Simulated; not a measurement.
# CdS (P6_3mc): S_i (6-fold void), q = −1, part 2 of 2

Wanted: the geometry of S_i (6-fold void) at charge −1 in CdS (P6_3mc), and the states that it brings. We take a cell of 72 host atoms with 1 S put in.

Plane-wave PAW DFT, r2SCAN; relaxation and single points of a defect supercell at fixed charge in a uniform background.

So far: Set-up; Geometry, r2SCAN.

### 3. Single point on the relaxed structure

Level of this step: plane-wave PAW DFT, r2SCAN; single point of a charged defect supercell on the structure relaxed with r2SCAN; PAW set soft_1.

Defect states can disperse in a cell of this size, so the energy is taken again at a 2×2×2 shifted mesh, on the relaxed structure. This run also reports how far each state near the gap is spread, and the spin density at the nuclei.

The sampling is now a 2×2×2 shifted mesh.

Input file qm1_M1.point/input.yaml:

```yaml
crystal:
  checkpoint: "../qm1_M1.relax.run"
  host: checkpoint
total_charge: -1
basis:
  ecutwfc: 500
  xc_grid: 2
hamiltonian:
  xc: r2scan
  pseudopotentials: { kind: paw, paw: { folder: soft_1 } }
kpoints:
  mp_grid: { grid: [2, 2, 2], shift: [0.5, 0.5, 0.5] }
magnetization:
  spin_polarized: true
  initial_magnetization: 1
  spin_locking: { lock_magnetization: hard }
scf:
  occupations: { method: fermi_dirac, width: 0.01 }
  max_iter: 100
output:
  forces: true
  eigenvalues: true
  charged_corrections:
    epsilon: [6.29, 6.29, 6.38]
    static_epsilon: [9.82, 9.82, 10.49]
    defect_position: [0.666667, 0.666667, 0.09425]
  eigenstates: { localisation: true }
  populations: true
  efg: {}
checkpoint:
  read: "../qm1_M1.relax.run"
  write: "../qm1_M1.point.run"
  compress: false
  write_wavefunctions: false
  write_every: 100000
```

The run is started by

```
> dft run input.yaml --threads 5 --pin off --max-ram 37683MiB --backend cuda --events-out ev --progress --plain --runs-dir out
```

Numbers of over 12 decimals in the logs are rounded to 6 here.

The program printed:

```text
[...]
crystal.checkpoint: the structure is that of <dir>, a `relax` run, at its step 15: its result, under r2scan at a charge of -1 e; 73 atoms read, 0 with a starting moment; crystal.structure_sha256 for this input is
Cd: output.efg is read without spin–orbit coupling, which moves field gradients at and beside such atoms by some per cent and up to a factor of two; PAW files take it under magnetization.noncollinear and magnetization.spin_orbit
[...]
concurrent solve slots: 4 of 5 are kept, ahead of what memory takes: no pass of the eigensolver takes more rounds on 4
[...]
GPU FFT provider: cuFFT
GPU libraries: cuBLAS 13.8.2, cuFFT 12.4.0, cuSOLVER 12.3.4
Crystal: 73 atoms, lattice volume = 1829.072 Å³
Basis set: ecut = 500 eV, 46549 PW (Γ), exchange–correlation on 192×192×200 points (8 copies of the dense FFT grid, shifted against one another)
Bands: 567, of which v1, the nominal top of the filled ones, is band 472 counted from 1 (471 counted from 0)
Symmetry: 1 space group operations
[...]
k-points: 4 of 8 (time reversal used)
[...]
Stability of the state it starts from, as read at its close in the collinear treatment: not read, because the mixer in use, unlike msr1, does not test its closes by its own steps (another_mixer); its run was given moments
Starting moments: Σ|m| = 1 μB on 73 of 73 sites; this step starts from the density that it was given
[...]
GPU buffer pool allocated for 921600 grid points (all kernels)
[...]
SCF iter   9: F=-331219.893195 eV  HF=-331219.893195 eV  |F-HF|=1.90e-8  |Δ(HF+E_count)|=   1.51e-9  Δρ=7.53e-7 (↑7.12e-7 ↓7.53e-7)  dr2=4.09e-8  dr2_τ=3.01e-10  dr2_m=7.59e-10  M=1.000 μB ∫|m|=1.188 μB  ethr=1.06e-11  ⟨swp⟩=9.0  Hψ=17541  notcnv=0
SCF 1 converged in 9 iterations: F = -331219.893195 eV  dr2 = 4.09e-8
[...]
this state was not tested for a lower state beside it, because the mixer in use, unlike msr1, does not test its closes by its own steps (another_mixer; see scf.mixing.algorithm and scf.lower_state_search)
SCF converged after 9 iterations
Magnetization: 1.0000 μB (472.0000 up, 471.0000 down)
Absolute magnetization: 1.1906 μB (∫|ρ↑−ρ↓|, with the PAW one-centre terms)
[...]
Per-site moments (μB) at R_I (Å): [(-0.000144921, 1.047977), (8.054686138202632e-6, 1.045755), (0.000344173, 1.043374), [... 70 left out ...]
Free energy (F): -331219.893195 eV
[...]
Internal energy: -331219.893195 eV  (E = F + TS)
E sigma→0 (E₀):  -331219.893195 eV
Fermi energy:    7.780244 (↑ 8.010792, ↓ 7.572482) eV
[...]
--- Forces (eV/Å), atoms counted from 1 ---
  atom   1  Cd    -0.01744518     0.01019416     0.01588987
  atom   2  Cd     0.01347783    -0.00880578     0.00935473
  [... 30 atoms left out ...]
  atom  33  Cd    -0.01754954     0.00092642     0.00724925
  atom  34  Cd     0.01025791    -0.00579380     0.00981115
  [... 1 atom left out ...]
  atom  36  S      0.03861691     0.00889711    -0.02607076
  [... 4 atoms left out ...]
  atom  41  Cd    -0.01437801     0.00672558     0.01395861
  [... 5 atoms left out ...]
  atom  47  S     -0.01315481     0.00755680    -0.01728004
  [... 10 atoms left out ...]
  atom  58  Cd     0.01711732    -0.00892776     0.00604602
  [... 6 atoms left out ...]
  atom  65  Cd    -0.01184670     0.01424898     0.00611575
  atom  66  Cd     0.00959545    -0.00577704     0.01215789
  [... 1 atom left out ...]
  atom  68  S      0.01434134    -0.03427411    -0.02861785
  [... 4 atoms left out ...]
  atom  73  S     -0.03404270     0.02061590     0.00249174
  max |Σ_I F_I| component: 6.94e-4 eV/Å
--- PAW observables at the nuclei: V_zz in 10²¹ V/m², potentials from the cell's mean, atoms counted from 1 ---
  [... 64 lines on atoms farther from the defect left out ...]
  atom  33  Cd V_zz =    -3.965578   η = 0.5625   by run symmetry: allowed
            electrostatic potential = -7704.410717 V   contact ρ = 1092700.145530 e/Å³   contact ρ_s (e/Å³): all electrons -0.583869, valence -0.562147
  atom  34  Cd V_zz =    -5.339399   η = 0.7247   by run symmetry: allowed
[...]
atom  36  S  V_zz =    -1.996534   η = 0.4974   by run symmetry: allowed
[...]
atom  41  Cd V_zz =    -3.841096   η = 0.2280   by run symmetry: allowed
[...]
atom  47  S  V_zz =    -1.841407   η = 0.3257   by run symmetry: allowed
[...]
atom  58  Cd V_zz =   -11.233514   η = 0.8300   by run symmetry: allowed
[...]
atom  65  Cd V_zz =    -3.960344   η = 0.5552   by run symmetry: allowed
[...]
atom  66  Cd V_zz =    -5.332241   η = 0.7269   by run symmetry: allowed
[...]
atom  68  S  V_zz =    -1.987217   η = 0.5039   by run symmetry: allowed
[...]
atom  73  S  V_zz =   +12.327743   η = 0.3568   by run symmetry: allowed
[...]
F Makov-Payne    = n/a  (the rows are of the electrons' constant alone; dft place-levels tells what screens the charge)
[...]
--- Band table (eV; the first three rows and the last of 8) ---
[...]
[... further k-points left out ...]
--- Löwdin populations: 73 sites ---
  site symbol       q [e]    m [muB]
     0     Cd     18.7039    -0.0001
     1     Cd     18.7075     0.0000
  [... 30 atoms left out ...]
    32     Cd     18.6858    -0.0025
    33     Cd     18.7039     0.0018
  [... 1 atom left out ...]
    35      S      7.0935     0.0071
  [... 4 atoms left out ...]
    40     Cd     18.7038    -0.0001
  [... 5 atoms left out ...]
    46      S      7.1180     0.0107
  [... 10 atoms left out ...]
    57     Cd     18.7120    -0.0026
  [... 6 atoms left out ...]
    64     Cd     18.6858    -0.0025
    65     Cd     18.7039     0.0018
  [... 1 atom left out ...]
    67      S      7.0934     0.0071
  [... 4 atoms left out ...]
    72      S      6.9130     0.4505
  spilling = 0.007148 (of n_electrons = 943.000000)
```

Elapsed: 43 s, on 1 × NVIDIA H100 80GB HBM3 with 5 threads of AMD EPYC 7R13 (Zen 3), shared host; peak memory 6 GiB; 3 min of CPU time.

Under r2SCAN at a 2×2×2 shifted mesh the largest force component on this structure is 0.04 eV/Å.

States next to the filling edge at the first k-point, on the run's own zero (eigenstates.tsv). The participation number counts the atoms that a state is spread over, of 73; bands count from 0.

| spin | band | energy (eV) | occupation | participation | largest share on | share |
| --- | --- | --- | --- | --- | --- | --- |
| down | 465 | 6.047 | 1.00 | 45.1 | S35 | 0.05 |
| down | 466 | 6.126 | 1.00 | 37.5 | S67 | 0.07 |
| down | 467 | 6.172 | 1.00 | 47.1 | S35 | 0.05 |
| down | 468 | 6.282 | 1.00 | 24.5 | S60 | 0.13 |
| down | 469 | 6.703 | 1.00 | 8.5 | S73 | 0.28 |
| down | 470 | 6.888 | 1.00 | 5.4 | S73 | 0.38 |
| down | 471 | 8.277 | 0.00 | 4.5 | S73 | 0.35 |
| down | 472 | 9.149 | 0.00 | 70.7 | Cd25 | 0.02 |
| down | 473 | 9.697 | 0.00 | 56.6 | Cd10 | 0.03 |
| down | 474 | 9.798 | 0.00 | 60.5 | Cd69 | 0.03 |
| down | 475 | 9.972 | 0.00 | 65.8 | Cd6 | 0.03 |
| up | 466 | 6.091 | 1.00 | 36.4 | S60 | 0.08 |
| up | 467 | 6.157 | 1.00 | 47.2 | S35 | 0.05 |
| up | 468 | 6.242 | 1.00 | 35.1 | S60 | 0.08 |
| up | 469 | 6.594 | 1.00 | 9.0 | S73 | 0.27 |
| up | 470 | 6.761 | 1.00 | 5.8 | S73 | 0.36 |
| up | 471 | 7.326 | 1.00 | 4.5 | S73 | 0.33 |
| up | 472 | 9.141 | 0.00 | 70.6 | Cd25 | 0.02 |
| up | 473 | 9.689 | 0.00 | 56.4 | Cd10 | 0.03 |
| up | 474 | 9.785 | 0.00 | 59.9 | Cd1 | 0.03 |
| up | 475 | 9.962 | 0.00 | 66.9 | Cd25 | 0.02 |
| up | 476 | 10.213 | 0.00 | 57.5 | Cd21 | 0.04 |

Under r2SCAN at the first k-point of a 2×2×2 shifted mesh, the highest filled state is spin up, spread over 5 of 73 atoms, and the lowest empty one, 0.95 eV above it, is spin down, spread over 4 of 73 atoms.

Valence electrons by atom (Löwdin), nearest atoms first, with the excess over far atoms of the same element, which can also hold differences between inequivalent host sites (the log counts sites from 0):

| atom | distance from the centre (Å) | electrons | excess |
| --- | --- | --- | --- |
| S73 | 0.95 | 6.913 | -0.209 |
| Cd34 | 2.51 | 18.704 | 0.000 |
| Cd66 | 2.51 | 18.704 | 0.000 |
| S68 | 2.91 | 7.093 | -0.028 |
| S36 | 2.91 | 7.093 | -0.028 |
| Cd58 | 2.95 | 18.712 | 0.009 |
| Cd33 | 3.12 | 18.686 | -0.018 |
| Cd65 | 3.12 | 18.686 | -0.018 |

The largest moments in the atoms' spheres: S73 0.31, S60 0.29, S59 0.05, S39 0.01, S71 0.01, S47 0.01 μB.

Isotropic hyperfine couplings from the contact spin densities (Fermi contact term with core polarisation, no dipolar part), the largest:

| atom | isotope | distance from the centre (Å) | contact spin density (e/Å³) | A (MHz) |
| --- | --- | --- | --- | --- |
| Cd58 | 111Cd | 2.95 | -0.635 | 89.6 |
| Cd33 | 111Cd | 3.12 | -0.584 | 82.4 |
| Cd65 | 111Cd | 3.12 | -0.583 | 82.3 |
| S60 | 33S | 3.56 | 1.46 | 74.3 |
| S73 | 33S | 0.95 | 1.26 | 64.3 |
| Cd62 | 111Cd | 5.69 | -0.304 | 42.8 |
| S59 | 33S | 6.91 | 0.679 | 34.6 |
| Cd34 | 111Cd | 2.51 | -0.168 | 23.6 |
| Cd66 | 111Cd | 2.51 | -0.167 | 23.6 |
| Cd14 | 111Cd | 8.46 | 0.136 | -19.1 |

From the caveats of place-levels on the r2SCAN run of this state at a 2×2×2 shifted mesh, each cut to its opening words:

- charge −1 (1 μB): its displacements don't fall off away from the defect: farther atoms stand 0.066 Å off the host's places
- charge −1 (1 μB): flagged: stability check not made

### 4. What came out

* charge: −1
* total moment: 1.00 μB, locked in the input
* energy gained in the first finished relaxation of this state as set up: 1.93 eV, from the start as set up
* largest displacement from the places given at the start: 1.15 Å
* neighbours of S73: Cd 2.45, S 2.75, Cd 2.75, Cd 2.75, Cd 3.10, Cd 3.10 Å
* highest filled state at the first k-point: spin up, spread over 5 of 73 atoms
* lowest empty state at the first k-point: 0.95 eV above it, spin down, spread over 4 of 73 atoms
* largest moment in an atom's sphere: 0.31 μB on S73; 1 other comes within a tenth of that
* largest contact hyperfine coupling: 90 MHz (111Cd, Cd58)

**Reading.** At charge −1 the cell relaxes by 1.93 eV from its start (a figure that depends in part on that start) in its first finished relaxation; after the last one (r2SCAN) atoms stand up to 1.15 Å from the places given at the start; at the first k-point the highest filled state is spread over 5 of 73 atoms and the lowest empty one lies 0.95 eV above it. place-levels (r2SCAN) holds charge −1 at 1 μB, and puts (0/−1) at 2.44 eV (no change of the lowest state) and (−1/−2) at 1.76 eV (no change of the lowest state) above the valence top, with a gap of 1.63 eV. The energy fell by 1.928 eV from the randomly displaced start; against the sites as typed, S60 ends farthest off, by 1.15 Å, once the mean shift is taken out. S73 ends 0.95 Å from where it was put, so the defect's name tells the start alone. Against a neutral run at the same places, place-levels reads the difference in charge as narrow (2.28 Å where it is widest against the cell, wide from 2.34 Å); the carrier so read can be that of either run. Limits: r2SCAN makes the gap too small and tends to spread out bound carriers; spin–orbit coupling, which can matter with heavy atoms, is left out.

[Logs are printed without paths, hosts, clocks, repeated set-up lines and the standing remarks that a program may print on its own settings, such as how far it seeks lower states.]

[Hosts, paths, dates, database ids (printed as entryN), source tags and the programs' standing remarks are cut or masked in the printed files.]

[A defect's name tells the site on which it was built; relaxed atoms can leave that site.]

[For some hosts the program warned that the k-mesh of the response run may be too coarse for force constants and the static dielectric constant; such warnings are not shown here.]
